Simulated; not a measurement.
# Where H_S puts its levels in the gap of MgSc2S4 (Fd-3m)

Aim: at which Fermi levels does H_S in MgSc2S4 (Fd-3m) change its charge? The model is a cell of 56 host atoms with 1 S taken out and 1 H put in.

Method: place-levels on PBEsol runs: charge-transition levels and formation energies with image-charge correction and potential alignment at the atomic sites.

### 1. Set-up

The cell holds 56 atoms: 8 Mg, 16 Sc, 31 S and 1 H. Its edges and angles: a = 10.581 Å, b = 10.581 Å, c = 10.581 Å, α = 90.0°, β = 90.0°, γ = 90.0°. It derives from MgSc2S4 (space group Fd-3m). Nearest the centre at fractional (0.383, 0.617, 0.617): H26 at 0.00 Å, Mg6 at 2.44 Å, Sc12 at 2.56 Å, Sc13 at 2.56 Å, Sc18 at 2.56 Å, S55 at 3.50 Å, S41 at 3.50 Å, S40 at 3.50 Å.

The host's dielectric constants go in as inputs: 6.61 for the electrons alone, 15.67 with the ions, from a response run on this crystal (DFPT, PBEsol) at that run's own cell.

The cell's shortest repeat is 10.6 Å.

### 2. Charge states

Levels follow from differences of total energies between charge states, each relaxed by itself.

Each atom starts 0.05 Å or so off its site in a random direction: a symmetric start keeps its symmetry, and would miss off-centre moves and Jahn–Teller distortions. Forces are taken at one point at (¼, ¼, ¼). The cell holds 1 electron more than the neutral one, with a uniform background that keeps it neutral on the whole.

The sampling was tested on the host first: at the k-points planned (1x1x1 shifted 0.25 0.25 0.25) its energy lies 0.000 eV an atom from the dense-mesh value, under the bound of 0.02 eV set for this test; that bounds the host's error, not the defect's.

One state's input; the others differ in charge, spin, start and seed, and in occupations where the table says so.

The input, qm1.relax/input.yaml:

```yaml
crystal:
  lattice:
    - [10.58071308, 0.0, 0.0]
    - [0.0, 10.58071308, 0.0]
    - [0.0, 0.0, 10.58071308]
  atoms:
    - { symbol: Mg, position: [0.0, 0.0, 0.0] }
    - { symbol: Mg, position: [0.0, 0.5, 0.5] }
    - { symbol: Mg, position: [0.5, 0.0, 0.5] }
    - { symbol: Mg, position: [0.5, 0.5, 0.0] }
[... 1 atom line left out ...]
    - { symbol: Mg, position: [0.25, 0.75, 0.75] }
[... 5 atom lines left out ...]
    - { symbol: Sc, position: [0.625, 0.625, 0.625] }
    - { symbol: Sc, position: [0.375, 0.375, 0.625] }
[... 4 atom lines left out ...]
    - { symbol: Sc, position: [0.375, 0.625, 0.375] }
[... 7 atom lines left out ...]
    - { symbol: S, position: [0.38308278, 0.61691722, 0.61691722] }
[... 2 atom lines left out ...]
    - { symbol: S, position: [0.36691722, 0.36691722, 0.86691722] }
    - { symbol: S, position: [0.36691722, 0.86691722, 0.36691722] }
[... 7 atom lines left out ...]
    - { symbol: S, position: [0.11691722, 0.61691722, 0.88308278] }
[... 1 atom line left out ...]
    - { symbol: S, position: [0.61691722, 0.61691722, 0.38308278] }
    - { symbol: S, position: [0.38308278, 0.38308278, 0.38308278] }
    - { symbol: S, position: [0.38308278, 0.88308278, 0.88308278] }
[... 2 atom lines left out ...]
    - { symbol: S, position: [0.13308278, 0.36691722, 0.63308278] }
[... 2 atom lines left out ...]
    - { symbol: S, position: [0.63308278, 0.86691722, 0.63308278] }
[... 1 atom line left out ...]
    - { symbol: S, position: [0.13308278, 0.63308278, 0.36691722] }
[... 1 atom line left out ...]
    - { symbol: S, position: [0.63308278, 0.63308278, 0.86691722] }
[... 1 atom line left out ...]
    - { symbol: S, position: [0.11691722, 0.88308278, 0.61691722] }
    - { symbol: S, position: [0.61691722, 0.38308278, 0.61691722] }
    - { symbol: S, position: [0.61691722, 0.88308278, 0.11691722] }
  supercell: [1, 1, 1]
  defects: [{ substitution: { at: 25, symbol: H } }]
total_charge: -1
basis:
  ecutwfc: 420
  xc_grid: 2
hamiltonian:
  xc: pbesol
kpoints:
  mp_grid: { grid: [1, 1, 1], shift: [0.25, 0.25, 0.25] }
scf:
  occupations: { method: fixed }
  max_iter: 60
output:
  forces: true
  charged_corrections: { epsilon: 6.61, static_epsilon: 15.67 }
relax:
  f_tol: 0.02
  max_steps: 80
  random_displacement: { amplitude: 0.05, seed: 3630 }
checkpoint:
  write: "../qm1.relax.run"
  compress: false
  write_wavefunctions: true
  write_every: 100000
```

The run is started by

```console
$ dft run input.yaml --threads 4 --pin off --max-ram 7536MiB --backend cpu --events-out ev --progress --plain --runs-dir out
```

Defect states can disperse in a cell of this size, so the energy is taken again at a 2×2×2 shifted mesh, on the relaxed structure.

The run of this state that the levels use, under PBEsol:

The input, qm1.point/input.yaml:

```yaml
crystal:
  checkpoint: "../qm1.relax.run"
  host: checkpoint
total_charge: -1
basis:
  ecutwfc: 420
  xc_grid: 2
hamiltonian:
  xc: pbesol
kpoints:
  mp_grid: { grid: [2, 2, 2], shift: [0.5, 0.5, 0.5] }
scf:
  occupations: { method: fermi_dirac, width: 0.01 }
  max_iter: 60
output:
  forces: true
  eigenvalues: true
  charged_corrections:
    epsilon: 6.61
    static_epsilon: 15.67
    defect_position: [0.383083, 0.616917, 0.616917]
  eigenstates: { localisation: true }
  populations: true
  band_densities: [{ bands: [v1, v1] }, { bands: [c1, c1] }]
  write_density: true
  write_potential: true
  volumetric_format: npy
checkpoint:
  read: "../qm1.relax.run"
  write: "../qm1.point.run"
  compress: false
  write_wavefunctions: false
  write_every: 100000
```

Relaxations under PBEsol at one point at (¼, ¼, ¼); times on 4 threads of Arm Neoverse V2, shared host:

| charge | moment (μB) | occupations | outcome | steps | largest displacement against the far atoms (Å) | time |
| --- | --- | --- | --- | --- | --- | --- |
| −1 | 0 | fixed | converged | 13 | 0.35 | 2.8 min |
| 0 | 1 | fixed | converged | 10 | 0.35 | 4.1 min |
| +1 | 0 | fixed | converged | 10 | 0.34 | 1.9 min |
| +2 | 1 | fixed | converged | 13 | 0.36 | 5.8 min |
| −1 | 2 | fixed | converged | 10 | 0.35 | 4.3 min |

Single points under PBEsol at a 2×2×2 shifted mesh; times on 4 threads of Arm Neoverse V2, shared host:

| charge | moment (μB) | occupations | outcome | time |
| --- | --- | --- | --- | --- |
| −1 | 0 | fermi-dirac | converged | 92 s |
| 0 | 1 | fermi-dirac | converged | 3.5 min |
| +1 | 0 | fermi-dirac | converged | 85 s |
| +2 | 1 | fermi-dirac | converged | 3.3 min |
| −1 | 2 | fermi-dirac | converged | 3.5 min |

Distances (Å) from H26 to the nearest atoms after relaxation with PBEsol:

```
charge  moment (μB)       1.       2.       3.       4.      5.      6.
    −1            0  Mg 2.07  Sc 2.66  Sc 2.67  Sc 2.76  S 3.43  S 3.46
    −1            2  Mg 2.08  Sc 2.62  Sc 2.62  Sc 2.76  S 3.40  S 3.44
     0            1  Mg 2.07  Sc 2.68  Sc 2.69  Sc 2.69  S 3.44  S 3.44
    +1            0  Mg 2.10  Sc 2.63  Sc 2.68  Sc 2.70  S 3.42  S 3.43
    +2            1  Mg 2.10  Sc 2.63  Sc 2.64  Sc 2.68  S 3.41  S 3.42
```

### 3. Placing the levels, PBEsol

A charged cell interacts with its images and the background, and its potential has another zero than the host's. place-levels removes the first by a point-charge model, screened by the static dielectric constant since the ions have relaxed around the charge, and the second by comparing potentials at atoms far from the defect.

The host is a run of the defect-free crystal in the same cutoffs, grids and k-points, so that basis and sampling errors cancel in part in the differences. Its band edges come from a run of the primitive cell that searches the zone for them. Chemical potentials are energies per atom of S (S12 rings, Pnnm, not the stable S8 form) and H (H2 molecule), run with the same functional and cutoff.

The input, levels.point.yaml:

```yaml
host:
  run: host.point.run
  levels_from: { run: edges.point.run }
states: [qm1.point.run, q0_M1.point.run, qp1.point.run, qp2_M1.point.run, qm1_M2.point.run]
geometry_from:
  qm1.point.run: qm1.relax.run
  q0_M1.point.run: q0_M1.relax.run
  qp1.point.run: qp1.relax.run
  qp2_M1.point.run: qp2_M1.relax.run
  qm1_M2.point.run: qm1_M2.relax.run
  host.point.run: host.relax.run
chemical_potentials:
  S:
    energy: -884.879081
    dataset: "<sha256 of the dataset>"
  H:
    energy: -15.609288
    dataset: "<sha256 of the dataset>"
epsilon: 6.61
static_epsilon: 15.67
vertical:
  - { from: qm1.point.run, to: qm1.point_neutral.run }
  - { from: qp1.point.run, to: qp1.point_neutral.run }
  - { from: qp2_M1.point.run, to: qp2_M1.point_neutral.run }
  - { from: qm1_M2.point.run, to: qm1_M2.point_neutral.run }
```

The run is started by

```console
$ dft place-levels levels.point.yaml -- --threads 4 --pin off --max-ram 7536MiB
```

Numbers of over 12 decimals in the logs are rounded to 6 here.

The log of the run:

```text
[... repeated set-up lines and file paths are left out, and long positions are rounded to six places ...]
(+2/+1) 0.000 eV above the valence edge (-0.342 eV without the band-filling correction), 1.464 eV under the conduction edge
(+1/0) 1.471 eV above the valence edge (+1.734 eV without the band-filling correction), in the conduction band; not on the lower envelope
(0/-1) 1.464 eV above the valence edge (+1.902 eV without the band-filling correction), 0.000 eV under the conduction edge; not on the lower envelope
(+1/-1) 1.467 eV above the valence edge (+1.818 eV without the band-filling correction), in the conduction band: charges between them are lowest nowhere
formation energy of charge +2: +1.648 eV with the Fermi level at the valence edge
formation energy of charge +1: +1.648 eV with the Fermi level at the valence edge
formation energy of charge 0: +3.119 eV with the Fermi level at the valence edge
formation energy of charge -1: +4.583 eV with the Fermi level at the valence edge
vertical -1 to 0: no energy, since no alignment is typed
  the change from vertical[0].from (qm1.point.run) to vertical[0].to (qm1.point_neutral.run): by its potential at epsilon 6.61 it stands at 0.241 0.757 0.756, with an rms radius of about 7.6 Å (4.4 4.4 4.4 Å across the planes of the cell's vectors); [...]
vertical +1 to 0: no energy, since no alignment is typed
  the change from vertical[1].from (qp1.point.run) to vertical[1].to (qp1.point_neutral.run): by its potential at epsilon 6.61 it stands at 0.303 0.717 0.722, with an rms radius of about 7.2 Å (4.1 4.2 4.2 Å across the planes of the cell's vectors); [...]
vertical +2 to 0: no energy, since no alignment is typed
  the change from vertical[2].from (qp2_M1.point.run) to vertical[2].to (qp2_M1.point_neutral.run): by its potential at epsilon 6.61 it stands at 0.005 0.962 0.985, with an rms radius of about 7.4 Å (4.3 4.2 4.3 Å across the planes of the cell's vectors); [...]
vertical -1 to 0: no energy, since no alignment is typed
  the change from vertical[3].from (qm1_M2.point.run) to vertical[3].to (qm1_M2.point_neutral.run): by its potential at epsilon 6.61 it stands at 0.336 0.681 0.680, with an rms radius of about 6.8 Å (3.7 4.0 4.0 Å across the planes of the cell's vectors); [...]
  edges by pbesol of host.levels_from (edges.point.run), its mesh sampled to repeats of 37.41 Å (the valence edge +0.133 eV and the conduction edge -0.382 eV from those of the host's own run), gap 1.464 eV; the host is sampled to repeats of 29.93 Å
  the defect's cells are sampled to repeats of 29.93 Å, like sampling
  charge +2: -76637.7238 eV with its correction of -0.021 eV, at epsilon 15.67, aligned at sites: -0.2569 eV, mean over 29 atomic sites at or beyond 5.29 Å from the defect at [0.3831, 0.6169, 0.6169], with +0.000000 for the charge's moments and without [...]
  states[3] (qp2_M1.point.run): levels filled in part (TS 0.012 eV): its energy is of no whole electron's
  charge +1: -76632.1394 eV with its correction of -0.051 eV, at epsilon 15.67, aligned at sites: -0.1746 eV, mean over 29 atomic sites at or beyond 5.29 Å from the defect at [0.3831, 0.6169, 0.6169], with +0.000000 for the charge's moments and without [...]
  charge 0: +0.000 eV for its dipole among its images, +0.014 omitted
  charge -1: -76616.6502 eV with its correction of +0.167 eV, at epsilon 15.67, aligned at sites: -0.0206 eV, mean over 29 atomic sites at or beyond 5.29 Å from the defect at [0.3831, 0.6169, 0.6169], with -0.001047 for the charge's moments and without [...]
  states[0] (qm1.point.run): levels filled in part (TS 0.003 eV): its energy is of no whole electron's
  charge -1: states[4] (qm1_M2.point.run) stands 0.061 eV higher, with a moment of 2.00 μB against 0.00
  states[4] (qm1_M2.point.run): levels filled in part (TS 0.008 eV): its energy is of no whole electron's
  of states[3] (qp2_M1.point.run): it parts from the run at its places by a charge that spreads by about 4.3 Å along one vector (1.8 Å or more is wide), by its potential at epsilon 6.61, taken for that of held ions (one typed too small widens it), where the [...]
  of states[2] (qp1.point.run): it parts from the run at its places by a charge that spreads by about 4.2 Å along one vector (1.8 Å or more is wide), by its potential at epsilon 6.61, taken for that of held ions (one typed too small widens it), where the cell [...]
  of states[1] (q0_M1.point.run): a band-filling correction moves a carrier to the host's band edge, which changes its energy by -0.263 eV; its displacements don't fall off away from the defect: farther atoms stand 0.01 Å off the host's places. [...]
  of states[0] (qm1.point.run): it parts from the run at its places by a charge that spreads by about 4.4 Å along one vector (1.8 Å or more is wide), by its potential at epsilon 6.61, taken for that of held ions (one typed too small widens it), where the cell [...]
  of states[4] (qm1_M2.point.run): it parts from the run at its places by a charge that spreads by about 4 Å along one vector (1.8 Å or more is wide), by its potential at epsilon 6.61, taken for that of held ions (one typed too small widens it), where the [...]
  vertical[0].from (qm1.point.run): levels filled in part (TS 0.003 eV): its energy is of no whole electron's
  of vertical[0].from (qm1.point.run): its displacements don't fall off away from the defect: farther atoms stand 0.013 Å off the host's places. [...]
  of vertical[0].to (qm1.point_neutral.run): its displacements don't fall off away from the defect: farther atoms stand 0.013 Å off the host's places. [...]
  of vertical[1].from (qp1.point.run): it parts from the run at its places by a charge that spreads by about 4.2 Å along one vector (1.8 Å or more is wide), by its potential at epsilon 6.61, taken for that of held ions (one typed too small widens it), where [...]
  of vertical[1].to (qp1.point_neutral.run): its moments are held at its close (magnetization.spin_locking), by a field of 0.019 eV a Bohr magneton, and its energy and levels are of the state that this holds: a run that lets them go can end lower
  vertical[2].from (qp2_M1.point.run): levels filled in part (TS 0.012 eV): its energy is of no whole electron's
  of vertical[2].from (qp2_M1.point.run): it parts from the run at its places by a charge that spreads by about 4.3 Å along one vector (1.8 Å or more is wide), by its potential at epsilon 6.61, taken for that of held ions (one typed too small widens it), [...]
  vertical[2].to (qp2_M1.point_neutral.run): levels filled in part (TS 0.001 eV): its energy is of no whole electron's
  of vertical[2].to (qp2_M1.point_neutral.run): its moments are held at its close (magnetization.spin_locking), by a field of 0.020 eV a Bohr magneton, and its energy and levels are of the state that this holds: a run that lets them go can end lower
  vertical[3].from (qm1_M2.point.run): levels filled in part (TS 0.008 eV): its energy is of no whole electron's
  of vertical[3].from (qm1_M2.point.run): its moments are held at its close (magnetization.spin_locking), by a field of 0.047 eV a Bohr magneton, and its energy and levels are of the state that this holds: a run that lets them go can end lower; [...]
  of vertical[3].to (qm1_M2.point_neutral.run): its moments are held at its close (magnetization.spin_locking), by a field of 0.019 eV a Bohr magneton, and its energy and levels are of the state that this holds: a run that lets them go can end lower
```

It took 0.61 s on 4 threads of Arm Neoverse V2, shared host.

[end of part 1 of 2]

[Logs are printed without paths, hosts, clocks, repeated set-up lines and the standing remarks that a program may print on its own settings, such as how far it seeks lower states.]

[Hosts, paths, dates, database ids (printed as entryN), source tags and the programs' standing remarks are cut or masked in the printed files.]

[Where a table of states has a column of steps, it counts the stored structures, which are thinned; the runs took as many ionic steps or more.]

[A defect's name tells the site on which it was built; relaxed atoms can leave that site.]

[For some hosts the program warned that the k-mesh of the response run may be too coarse for force constants and the static dielectric constant; such warnings are not shown here.]
